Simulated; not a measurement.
**MoS2 (model structure): second-harmonic generation and kin**

How strongly does MoS2 (model structure) double the frequency of light? The cell was made here by substitution or stacking, whether or not such a phase is known.

Main program and level: unnamed code; DFT, PBE, plane-wave PAW, default files, scalar-relativistic, independent-particle optical response without local fields.

This is a report of a sequence of runs, with most program output left out.

## 1. Set-up

The cell holds 3 atoms: 1 Mo and 2 S. Cell: a = 3.118 Å, b = 3.118 Å, c = 29.929 Å, α = 90.0°, β = 90.0°, γ = 120.0°. All W replaced by Mo in a single layer of WS2. Vacuum lies along c. The height across the vacuum is the one that the program set for its solve, not the one typed.

## 2. Relaxation

The structure was built or cut out here, so it is relaxed before any spectrum is computed.

This step: DFT, PBE, plane-wave PAW, default files, scalar-relativistic, relaxation.

Input file input.yaml:

```yaml
crystal:
  lattice:
    - [3.11845161, 0.0, 0.0]
    - [-1.55922581, 2.70065831, 0.0]
    - [0.0, 0.0, 19.125]
  atoms:
    - { symbol: Mo, position: [0.0, 0.0, 0.5] }
    - { symbol: S, position: [0.33333333, 0.66666667, 0.41988193] }
    - { symbol: S, position: [0.33333333, 0.66666667, 0.58011807] }
  periodic: [true, true, false]
kpoints:
  mp_grid: { grid: [10, 10, 1] }
scf:
  occupations: { method: fermi_dirac, width: 0.05 }
hamiltonian:
  xc: pbe
  pseudopotentials: { kind: paw }
output:
  forces: true
  stress: true
relax:
  f_tol: 0.02
  max_steps: 50
  cell: {}
```

Started as:

```bash
$ dft run input.yaml --threads 4 --pin off --max-ram 8192MiB --backend cpu --events-out ev --progress --plain --runs-dir out
```

Run time: 8.4 s. Hardware: 4 threads of Arm Neoverse V1, shared host; peak memory 0.49 GiB; 30 s of CPU time.

With the open boundary the program solves in a cell lengthened to 29.9 Å along the normal; volumes below are of that cell.

Relaxation path:

```
step  energy less that of the first step (eV)  largest force component (eV/Å)  volume (Å³)
   1                                   0.0000                          1.0742       252.06
   2                                  -0.0955                          0.0869       262.36
   3                                  -0.0957                          0.0380       263.58
   4                                  -0.0960                          0.0021       262.88
  5*                                  -0.0963                          0.0020       262.88
```

Relaxation steps marked * repeat the geometry before them on a plane-wave basis chosen anew for their cell, so energy and pressure can jump there.

Forces are held to the 12 operations that the run works with; a distortion that breaks them can't arise in this run.

```
cell as run  before  after  change
      a (Å)   3.118  3.185  +2.1 %
      b (Å)   3.118  3.185  +2.1 %
```

The atoms that moved most (Å, along periodic axes as changes of fractional coordinates times the final cell, across vacuum about the mean position):

```
atom     dx     dy      dz  length
  S2  0.000  0.000  -0.030   0.030
  S3  0.000  0.000   0.030   0.030
```

The relaxed structure:

```xyz
3
Lattice="3.1847 0.0000 0.0000 -1.5923 2.7580 0.0000 0.0000 0.0000 29.9290" Properties=species:S:1:pos:R:3
Mo    0.0000    0.0000    9.5625
S     0.0000    1.8387    7.9999
S     0.0000    1.8387   11.1251
```

The relaxation ends with a largest force component of 0.0020 eV/Å.

## 3. Ground state and bands

The self-consistent density comes first; it also tells whether there is a gap, which decides the occupations and the need for a Drude term.

This step: DFT, PBE, plane-wave PAW, default files, scalar-relativistic, ground state.

Input file input.yaml:

```yaml
crystal:
  lattice:
    - [3.1846816008, 2.9e-09, 0.0]
    - [-1.5923408029, 2.7580151678, 0.0]
    - [0.0, 0.0, 18.13]
  atoms:
    - { symbol: Mo, position: [0.0, 0.0, 0.5] }
    - { symbol: S, position: [0.3333333333, 0.6666666667, 0.4138133709] }
    - { symbol: S, position: [0.3333333333, 0.6666666667, 0.5861866291] }
kpoints:
  mp_grid: { grid: [10, 10, 1] }
  band_path:
    path:
      - [0.0, 0.0, 0.0]
      - [0.5, 0.0, 0.0]
      - [0.33333333, 0.33333333, 0.0]
      - [0.0, 0.0, 0.0]
    npoints: 20
scf:
  occupations: { method: fermi_dirac, width: 0.05 }
  n_extra_bands: 7
hamiltonian:
  xc: pbe
  pseudopotentials: { kind: paw }
output:
  forces: true
  stress: true
  populations: true
  write_bands: true
  write_density: true
  write_potential: true
  elf: true
  volumetric_format: npy
```

Wall time 3.6 s (4 threads); peak memory 0.44 GiB; 14 s of CPU time.

Numbers from this step:

| Property | Result |
| --- | --- |
| free energy | -6762.8161 eV |
| Fermi energy | 0.3782 eV |
| gap by band count | 1.793 eV |
| electrons | 26 |
| symmetry operations | 12 |
| gap on the path | 1.655 eV |
| least direct gap on the path | 1.675 eV |

There is a gap, 1.65 eV on the path.

## 4. Spectrum

With the density converged, the vertical transitions are summed over the zone.

This step: DFT, PBE, plane-wave PAW, default files, scalar-relativistic, independent-particle optical response without local fields.

input.yaml, the sections that differ from step 3:

```yaml
kpoints:
  mp_grid: { grid: [10, 10, 1] }
scf:
  occupations: { method: fixed }
output:
  optics:
    e_range: [0, 20]
    de: 0.05
    sigma: 0.1
    nscf_kmesh: { grid: [18, 18, 1] }
    bands: { spectra_wanted_up_to: 20 }
# crystal, hamiltonian: as in step 3
```

Wall time 31 s (4 threads); peak memory 1 GiB; 2 min of CPU time.

Read-outs, printed or worked out from the files:

| Property | Result |
| --- | --- |
| static polarisability along x | 7.335 Å |
| onset (0.5 % absorbance, or the direct gap if higher) | 1.675 eV |
| strongest absorbance peak | 2.850 eV |
| peak absorbance | 29.42 % |
| least direct gap on the mesh | 1.675 eV |
| bands summed | 67 |
| spectra valid up to | 27.02 eV |
| program's estimate of the k-sum error in Im epsilon | 0.07 % |
| electrons in the f-sum | 20.55 |

The absorbance of the free sheet, E ∥ x or y has structure finer than the step of the table below, so its rows give means over 0.5 eV, whole bins alone (the curve runs from 0 to 20 eV). Peaks (eV: height): 2.85: 29.4, 4.35: 18.8, 6.25: 16.3, 7.70: 9.86, 10.75: 18.6, 12.15: 14.5.

The absorbance of the free sheet, E ∥ x or y by photon energy; means over each step:

```
photon energy (eV)  absorbance of the free sheet, E ∥ x or y (%)
               1.0                                             0
               1.5                                         0.740
               2.0                                          4.58
               2.5                                          13.0
               3.0                                          19.9
               3.5                                          14.9
               4.0                                          15.0
               4.5                                          16.7
               5.0                                          15.5
               5.5                                          12.6
               6.0                                          14.8
               6.5                                          11.2
               7.0                                          8.80
               7.5                                          9.03
               8.0                                          4.75
               8.5                                          4.38
               9.0                                          8.15
               9.5                                          9.25
              10.0                                          11.7
              10.5                                          17.1
              11.0                                          16.1
              11.5                                          12.4
              12.0                                          12.9
              12.5                                          10.9
              13.0                                          10.2
              13.5                                          9.71
              14.0                                          8.98
              14.5                                          7.80
              15.0                                          7.78
              15.5                                          6.49
              16.0                                          5.67
              16.5                                          4.54
              17.0                                          3.73
              17.5                                          3.76
              18.0                                          3.17
              18.5                                          2.59
              19.0                                          1.88
              19.5                                          1.66
```

## 5. Second-order susceptibility

Perturbation theory gives the static χ(2) as a third derivative of the energy, with local fields and without empty bands; it vanishes with a centre of inversion.

This step: DFT, PBE, plane-wave PAW, default files, scalar-relativistic, static second-order response by perturbation theory.

input.yaml, the sections that differ from step 4:

```yaml
crystal:
  lattice:
    - [3.1846816008, 2.9e-09, 0.0]
    - [-1.5923408029, 2.7580151678, 0.0]
    - [0.0, 0.0, 18.13]
  atoms:
    - { symbol: Mo, position: [0.0, 0.0, 0.5] }
    - { symbol: S, position: [0.3333333333, 0.6666666667, 0.4138133709] }
    - { symbol: S, position: [0.3333333333, 0.6666666667, 0.5861866291] }
  periodic: [true, true, false]
dielectric:
  raman: true
# kpoints, scf, hamiltonian: as in step 4
# output: removed
```

Elapsed: 7.3 min, on 4 threads; peak memory 2.5 GiB.

Read-outs, printed or worked out from the files:

```
largest chi(2) component at low energy : 10.78 nm pm/V
```

Static second-order susceptibility; symmetry ties some of these components together, cell value times cell height. Chi2, by row:

```
component  χ(2) (nm·pm/V)
      xxy          -10.78
      yyy           10.78
```

## 6. Outcome

```yaml
gap_on_the_path: 1.65 eV
least_direct_gap_on_the_path: 1.68 eV
static_polarisability_along_x: 7.33 Å
onset_0p5_absorbance_or_the_direct_gap_if_higher: 1.68 eV
strongest_absorbance_peak: 2.85 eV
peak_absorbance: 29.4 %
largest_chi_2_component_at_low_energy_second_order_susceptibility: 10.8 nm pm/V
```

**Reading.** The largest component at low energy is 10.8 nm pm/V. In the base spectrum excitons and phonon-assisted transitions are missing, and so are local fields; PBE gaps are as a rule too small, which pulls the onset down and the polarisability up. In the base run ε includes the program's bounded estimate of what the bands above those summed add. In the base run the cell is 18.1 Å high, and the in-plane polarisability is (ε − 1) times that height over 4π; a run in another cell uses its own height.

[Logs are printed without paths, hosts, clocks, repeated set-up lines and the standing remarks that a program may print on its own settings, such as how far it seeks lower states.]

[Hosts, paths, dates, database ids (printed as entryN), source tags and the programs' standing remarks are cut or masked in the printed files.]
